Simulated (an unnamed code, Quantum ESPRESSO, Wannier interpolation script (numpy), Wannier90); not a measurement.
# Berry curvature and Hall response of FeCo, part 4 of 4

How large a transverse current does the Berry curvature of FeCo drive, and how does it follow the filling?

Quantum ESPRESSO and Wannier90; PBE, plane waves, spinors with spin–orbit coupling; Wannier interpolation.

So far. Step 9 (Berry-phase sums): On the meshes from coarse to fine the spin Hall component z:xy at 300 K reads 0, -8 and -7 (hbar/e) S/cm. The value is small, and the last step changes it by about 0.8.

## (10) Spin Hall conductivity by postw90

Level of this step: PBE plane-wave DFT on spinors with spin-orbit coupling, PseudoDojo norm-conserving fully relativistic potentials; Wannier interpolation, rigid bands, intrinsic parts; majority spin along the axis (Wannier90).

postw90 gives one component by its own formula, as a check of size and sign.

Input file w.win:

```
(the same file with)
berry = true
berry_task = shc
shc_method = qiao
berry_kmesh = 25 25 25
shc_alpha = 1
shc_beta = 2
shc_gamma = 3
kubo_adpt_smr = false
kubo_smr_fixed_en_width = 0.05
fermi_energy_min = 17.4146
fermi_energy_max = 19.4146
fermi_energy_step = 0.1
```

Started as:

```sh
OMP_NUM_THREADS=1 mpirun -n 4 postw90.x w > shc.out
```

What it wrote:

```text
[excerpt: banners, tables of k-points and intermediate centres left out]
                                    SYSTEM
                                    ------
                              Lattice Vectors (Ang)
                    a_1     2.857000   0.000000   0.000000
                    a_2     0.000000   2.857000   0.000000
                    a_3     0.000000   0.000000   2.857000
                   Unit Cell Volume:      23.32012  (Ang^3)
                        Reciprocal-Space Vectors (Ang^-1)
                    b_1     2.199225   0.000000   0.000000
                    b_2     0.000000   2.199225   0.000000
                    b_3     0.000000   0.000000   2.199225
 *----------------------------------------------------------------------------*
 |   Site       Fractional Coordinate          Cartesian Coordinate (Ang)     |
 +----------------------------------------------------------------------------+
 | fe   1   0.50000   0.50000   0.50000   |    1.42850   1.42850   1.42850    |
 | co   1   0.00000   0.00000   0.00000   |    0.00000   0.00000   0.00000    |
 *----------------------------------------------------------------------------*
 *-------------------------------- POSTW90 -----------------------------------*
 |  Number of Wannier Functions               :                36             |
 |  Number of electrons per state             :                 1             |
 |  Scissor shift applied to conduction bands :             0.000             |
 |  Number of valence bands                   :       not defined             |
 |  Fermi energy     :      21 steps from   17.415 to   19.415 eV             |
 |  Output verbosity (1=low, 5=high)          :                 1             |
 |  Timing Level (1=low, 5=high)              :                 1             |
[... cut ...]
 +----------------------------------------------------------------------------+
 | Completeness relation is fully satisfied [Eq. (B1), PRB 56, 12847 (1997)]  |
 +----------------------------------------------------------------------------+
 |                  b_k Vectors (Ang^-1) and Weights (Ang^2)                  |
 |                  ----------------------------------------                  |
 |            No.         b_k(x)      b_k(y)      b_k(z)        w_b           |
 |            ---        --------------------------------     --------        |
 +----------------------------------------------------------------------------+
 |                           b_k Directions (Ang^-1)                          |
 |                           -----------------------                          |
 |            No.           x           y           z                         |
 |            ---        --------------------------------                     |
 +----------------------------------------------------------------------------+
 Reading restart information from file w.chk :
 written on   at 19:49:33 ... done
 Reading overlaps from w.mmn in get_AA_R
 Reading spin matrices from w.spn in get_SS_R : Created
 Reading spin matrices from w.spn in get_SHC_R : Created
 Reading overlaps from w.mmn in get_SHC_R
 Properties calculated in module  b e r r y
   * Spin Hall Conductivity
     Qiao's SHC (Phys.Rev.B 98.214402)
     Fermi energy scan
 Calculation started
   k-points       wall      diff
 Interpolation grid: 25 25 25
 Using fixed smearing
       fixed smearing width    0.050 eV
 Output data files related to Spin Hall conductivity:
   * w-shc-fermiscan.dat
 All done: postw90 exiting
```

T = 0 K, mesh [25, 25, 25]. Table of spin Hall conductivity, z:xy by shift of the Fermi energy, zero at the Fermi energy typed for the model:

```
shift of the Fermi energy (eV)  spin Hall conductivity, z:xy ((hbar/e) S/cm)
                        -1.000                                          88.8
                        -0.900                                           377
                        -0.800                                          50.8
                        -0.700                                             8
                        -0.600                                          24.9
                        -0.500                                          31.1
                        -0.400                                          37.5
                        -0.300                                            66
                        -0.200                                          -7.4
                        -0.100                                         -21.2
                         0.000                                         -11.9
                         0.100                                         -22.5
                         0.200                                           153
                         0.300                                           177
                         0.400                                         -69.6
                         0.500                                          10.4
                         0.600                                          -7.2
                         0.700                                           213
                         0.800                                           361
                         0.900                                           555
                         1.000                                           182
```

The scan is centred on the Fermi energy typed for the model. At zero temperature and on this coarse mesh it is a rough check: at zero shift it gives -11.9, and the dense sum at 300 K gave -6.9 for this component. The two also damp close pairs of states differently (0.05 and 0.02 eV), which matters where spin–orbit splittings are that small.

## (11) Size in conductance quanta

The volume an atom is 11.66 Å³, and its cube root, d = 2.27 Å, serves as a length scale. One conductance quantum over that length gives (e²/h)/d = 3.874×10⁻⁵ S / 2.27×10⁻⁸ cm = 1707 S/cm. The computed -269 S/cm is -0.16 of that. For a sample with a resistivity of 50 μΩ cm (σ = 2×10⁴ S/cm, a value assumed for the example) the Hall angle would be -269/20000 = -1.3 %.

## (12) Summary of results

| Property | Result |
| --- | --- |
| state | ferromagnetic |
| anomalous Hall conductivity at 300 K (yz, zx, xy) | 0, 0, -269 S/cm |
| anomalous Nernst conductivity at 300 K (yz, zx, xy) | 0, 0, 0.53 A/(m K) |
| spin Hall conductivity z:xy (spin:current,field) at 300 K | -7 (hbar/e) S/cm |
| Wannier functions | 36, miss along the path 7.9 meV r.m.s. near the Fermi energy |

**Reading.** At 300 K the intrinsic Hall conductivity along the spin axis is -269 S/cm. The spin Hall conductivity z:xy is -7 (hbar/e) S/cm (in doubt, see below). Within ±1.0 eV this spin Hall component is largest in size, about 496, with the Fermi energy shifted by 0.90 eV; away from zero shift the mesh wasn't checked. In doubt: the spin Hall value (its sign changes between the meshes; on the coarsest mesh the averaging over the point group removed a part that isn't small against it). A shift of the Fermi energy by ±0.1 eV moves the largest component between -297 and -221 S/cm. The Nernst value follows the slope of the Hall curve: the Mott formula on that slope gives 0.50 A/(m K) against 0.53 from the full integral. The curvature on the map reaches about 13 Å². In the results only the spin Hall component with the spin along the moments is given; where spin–orbit splittings are small, it also hangs on the damping of close pairs (0.02 eV here). Only the intrinsic part is computed; wherever there are carriers, scattering adds side-jump and skew parts of either sign. The typed magnetic state was kept; it was not shown to be the lowest, and a real sample may order otherwise.

[Logs and program files are shortened in this print: banners, set-up blocks, solver, clock and traceback lines can be left out without a mark of their own.]

[Logs are printed without paths, hosts, clocks, repeated set-up lines and the standing remarks that a program may print on its own settings, such as how far it seeks lower states.]

[Hosts, paths, dates, database ids (printed as entryN), source tags and the programs' standing remarks are cut or masked in the printed files.]

[Where a cell is said to come from a database of computed structures, the database is the Materials Project.]

[Lattice constants of own cells that a recipe calls measured were typed without a cited source.]

[This study's Quantum ESPRESSO runs used version 7.5.]
